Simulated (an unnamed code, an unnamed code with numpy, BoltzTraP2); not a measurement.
# MnCl2 (Scacchite): deformation potentials from strained cells, part 2 of 2

Wanted: volume and shear deformation potentials of MnCl2 (Scacchite), with elastic constants from the same runs. The cell was relaxed beforehand at this level; its volume lies 4.4 % over that of the starting entry.

unnamed code; DFT PBEsol, scalar-relativistic, plane waves, PAW.

So far. Step 5 (Strained cell: uniform, -0.5 %): The pressure is 0.28 GPa.

The database entry behind the starting cell has ideal inner coordinates that were not refined, so it need not match the best structure at ambient conditions.

## 8. Strained cell: along z, +0.5 %

A stretch along z gives the potentials and stresses for that axis.

The cell differs from the one that the last finished run ended in (a 6.592 → 6.624 Å, b 6.592 → 6.624 Å, c 6.595 → 6.624 Å).

The input, input.yaml:

```yaml
crystal:
  lattice:
    - [1.8174838969, 1.049324996, 6.2830318668]
    - [-1.8174838969, 1.049324996, 6.2830318668]
    - [0.0, -2.0986494553, 6.2830319574]
  atoms:
    - { symbol: Mn, position: [1.0, 0.0, 0.0], spin: 4.76 }
    - { symbol: Cl, position: [0.2599423109, 0.2599423109, 0.2599423109], spin: 0.14 }
    - { symbol: Cl, position: [0.7400576891, 0.7400576891, 0.7400576891], spin: 0.14 }
kpoints:
  mp_grid: { grid: [9, 9, 9] }
hamiltonian:
  xc: pbesol
scf:
  occupations: { method: gaussian, width: 0.01 }
  n_extra_bands: 7
output:
  forces: true
  stress: true
  eigenvalues: true
  populations: true
  eigenstates:
    kpoints: [[0.0, 0.5, 0.5], [0.5, 0.0, 0.5], [0.5, 0.5, 0.0], [0.5, 0.5, 0.5]]
  write_potential: true
  volumetric_format: npy
magnetization:
  spin_polarized: true
relax:
  adjacent_minimum: "off"
  f_tol: 0.002
  max_steps: 30
```

Run with:

```console
$ dft run input.yaml --threads 2 --pin off --max-ram 5120MiB --backend cpu --events-out ev --progress --plain --runs-dir out
```

Numbers of over 12 decimals in the logs are rounded to 6 here.

The log of the run:

```text
[...]
Crystal: 3 atoms, lattice volume = 71.895 Å³
Basis set: ecut = 420 eV, 1377 PW (Γ), FFT grids on a1−a2, a2, −a2+a3, exchange–correlation on 50×90×50 points (8 copies of the dense FFT grid, shifted against one another)
Bands: 22, of which v1, the nominal top of the filled ones, is band 15 counted from 1 (14 counted from 0)
[...]
atoms:
    - { symbol: Mn, position: [1.000000, 0.0, 0.0] }
    - { symbol: Cl, position: [0.260304, 0.260304, 0.260304] }
    - { symbol: Cl, position: [0.739696, 0.739696, 0.739696] }
--- Löwdin populations: 3 sites ---
  site symbol       q [e]    m [muB]
     0     Mn     13.8822     4.6215
     1     Cl      7.4807     0.1716
     2     Cl      7.4807     0.1716
  spilling = 0.005395 (of n_electrons = 29.000000)
[key lines of the parts left out:]
SCF converged after 5 iterations
Magnetization: 5.0000 μB (17.0000 up, 12.0000 down)
Free energy (F): -5993.342540 eV
Fermi energy:    5.168324 eV
P = ⅓ Tr σ = -0.0042 GPa (-0.042 kbar)
```

Elapsed: 22 s, on 2 threads of Arm Neoverse V2, shared host; peak memory 0.49 GiB.

From the run's Fermi level; bands 1 to 29 are filled; both spin channels merged, filled and empty levels each in order. Levels at the listed points:

```csv
k1,k2,k3,band 27 (eV),band 28 (eV),band 29 (eV),band 30 (eV),band 31 (eV),band 32 (eV)
0,0.5,0.5,-2.473,-0.8184,-0.8033,0.7242,1.718,1.755
0.5,0,0.5,-2.473,-0.8184,-0.8033,0.7242,1.718,1.755
0.5,0.5,0,-2.473,-0.8184,-0.8033,0.7242,1.718,1.755
0.5,0.5,0.5,-2.429,-0.7372,-0.7372,1.13,1.13,1.401
```

## 9. Strained cell: along z, -0.5 %

The opposite sign, so that central differences cancel the even orders.

The cell differs from the one that the last finished run ended in (a 6.624 → 6.565 Å, b 6.624 → 6.565 Å, c 6.624 → 6.565 Å, α 31.8 → 32.1°, β 31.8 → 32.1°, γ 31.8 → 32.1°).

input.yaml: that of step 8 with these lines changed.

```diff
@@ -2,5 +2,5 @@
   lattice:
-    - [1.8174838969, 1.049324996, 6.2830318668]
-    - [-1.8174838969, 1.049324996, 6.2830318668]
-    - [0.0, -2.0986494553, 6.2830319574]
+    - [1.8174838969, 1.049324996, 6.2205141368]
+    - [-1.8174838969, 1.049324996, 6.2205141368]
+    - [0.0, -2.0986494553, 6.2205142264]
   atoms:
```

The log of the run:

```text
[...]
Crystal: 3 atoms, lattice volume = 71.180 Å³
Basis set: ecut = 420 eV, 1371 PW (Γ), FFT grids on a1−a2, a2, −a2+a3, exchange–correlation on 50×90×50 points (8 copies of the dense FFT grid, shifted against one another)
Bands: 22, of which v1, the nominal top of the filled ones, is band 15 counted from 1 (14 counted from 0)
[...]
atoms:
    - { symbol: Mn, position: [1.000000, 0.0, -5.551115123125783e-17] }
    - { symbol: Cl, position: [0.259591, 0.259591, 0.259591] }
    - { symbol: Cl, position: [0.740409, 0.740409, 0.740409] }
--- Löwdin populations: 3 sites ---
  site symbol       q [e]    m [muB]
     0     Mn     13.8824     4.6214
     1     Cl      7.4806     0.1716
     2     Cl      7.4806     0.1716
  spilling = 0.005396 (of n_electrons = 29.000000)
[key lines of the parts left out:]
SCF converged after 5 iterations
Magnetization: 5.0000 μB (17.0000 up, 12.0000 down)
Free energy (F): -5993.342496 eV
Fermi energy:    5.272972 eV
P = ⅓ Tr σ = 0.0186 GPa (0.186 kbar)
```

The job ended after 24 s (2 threads; peak memory 0.49 GiB; 46 s of CPU time).

From the run's Fermi level; bands 1 to 29 are filled; both spin channels merged, filled and empty levels each in order. Levels at the listed points:

| k1 | k2 | k3 | band 27 (eV) | band 28 (eV) | band 29 (eV) | band 30 (eV) | band 31 (eV) | band 32 (eV) |
| --- | --- | --- | --- | --- | --- | --- | --- | --- |
| 0 | 0.5 | 0.5 | -2.472 | -0.81 | -0.7979 | 0.7208 | 1.719 | 1.756 |
| 0.5 | 0 | 0.5 | -2.472 | -0.81 | -0.7979 | 0.7208 | 1.719 | 1.756 |
| 0.5 | 0.5 | 0 | -2.472 | -0.81 | -0.7979 | 0.7208 | 1.719 | 1.756 |
| 0.5 | 0.5 | 0.5 | -2.427 | -0.7339 | -0.7339 | 1.131 | 1.131 | 1.399 |

## 10. Deformation potentials

Levels of different cells share no zero. Differences between bands need none; single edges are taken against no reference.

This step: DFT PBEsol, scalar-relativistic, plane waves, PAW (unnamed code with numpy post-processing).

This step gave:

```
modulus for uniform scaling (Voigt)     : 18 GPa
longitudinal constants                  : 57.7, 57.7, 3.6 GPa, along x, y and z of the run's Cartesian frame, ions relaxed
volume deformation potential of the gap : 2.683 eV, dE_gap/dlnV
```

Central differences at +-0.005; hydro per unit volume strain; mean over a degenerate set; potential at the nuclei: smooth potential under a Gaussian of 0.2 Å, mean over atoms; neither reference gives absolute potentials. Deformation, by row:

| strain | band | point | kx (Å⁻¹) | ky (Å⁻¹) | kz (Å⁻¹) | dE/d(strain), from the electrostatic potential at the nuclei (eV) | the same from the deepest semicore band (eV) | lowest branch less the mean (eV) | highest branch less the mean (eV) |
| --- | --- | --- | --- | --- | --- | --- | --- | --- | --- |
| hydro | conduction | F | 0.864 | 0.499 | -0.335 | - | - | - | - |
| hydro | valence | T | 0 | 0 | -0.503 | - | - | 0 | 0 |
| xx | conduction | F | 0.864 | 0.499 | -0.335 | - | - | - | - |
| xx | valence | T | 0 | 0 | -0.503 | - | - | -1.12 | 1.12 |
| zz | conduction | F | 0.864 | 0.499 | -0.335 | - | - | - | - |
| zz | valence | T | 0 | 0 | -0.503 | - | - | 0 | 0 |

One per cent more volume, by uniform scaling, moves the gap of 1.46 eV by +27 meV.

## 11. What came out

```
modulus for uniform scaling (Voigt)     : 18 GPa
longitudinal constants                  : 57.7, 57.7, 3.6 GPa, along x, y and z of the run's Cartesian frame, ions relaxed
volume deformation potential of the gap : 2.683 eV, dE_gap/dlnV
```

What this shows: The gap changes by 2.68 eV per unit of uniform volume strain; no pressure coefficient is given, since the simple scheme used here fails for monoclinic and triclinic cells, for very soft cells and where levels near the edge can cross. Uniform shrinking of the cell narrows the gap. Differences between bands need no reference. Shifts of a single edge depend on the reference, and the one used here is not absolute. The cell carries a net moment that comes from the starting order; the ground state may order otherwise, with other bands. If the crystal is layered, the relaxed spacing and all that follows from it lack the dispersion forces that bind the layers. With a net moment the two band edges can belong to opposite spins, so this gap need not be an optical one.

[Launcher and loader lines and one remark on files are left out of these logs.]

[Logs are printed without paths, hosts, clocks, repeated set-up lines and the standing remarks that a program may print on its own settings, such as how far it seeks lower states.]

[Hosts, paths, dates, database ids (printed as entryN), source tags and the programs' standing remarks are cut or masked in the printed files.]
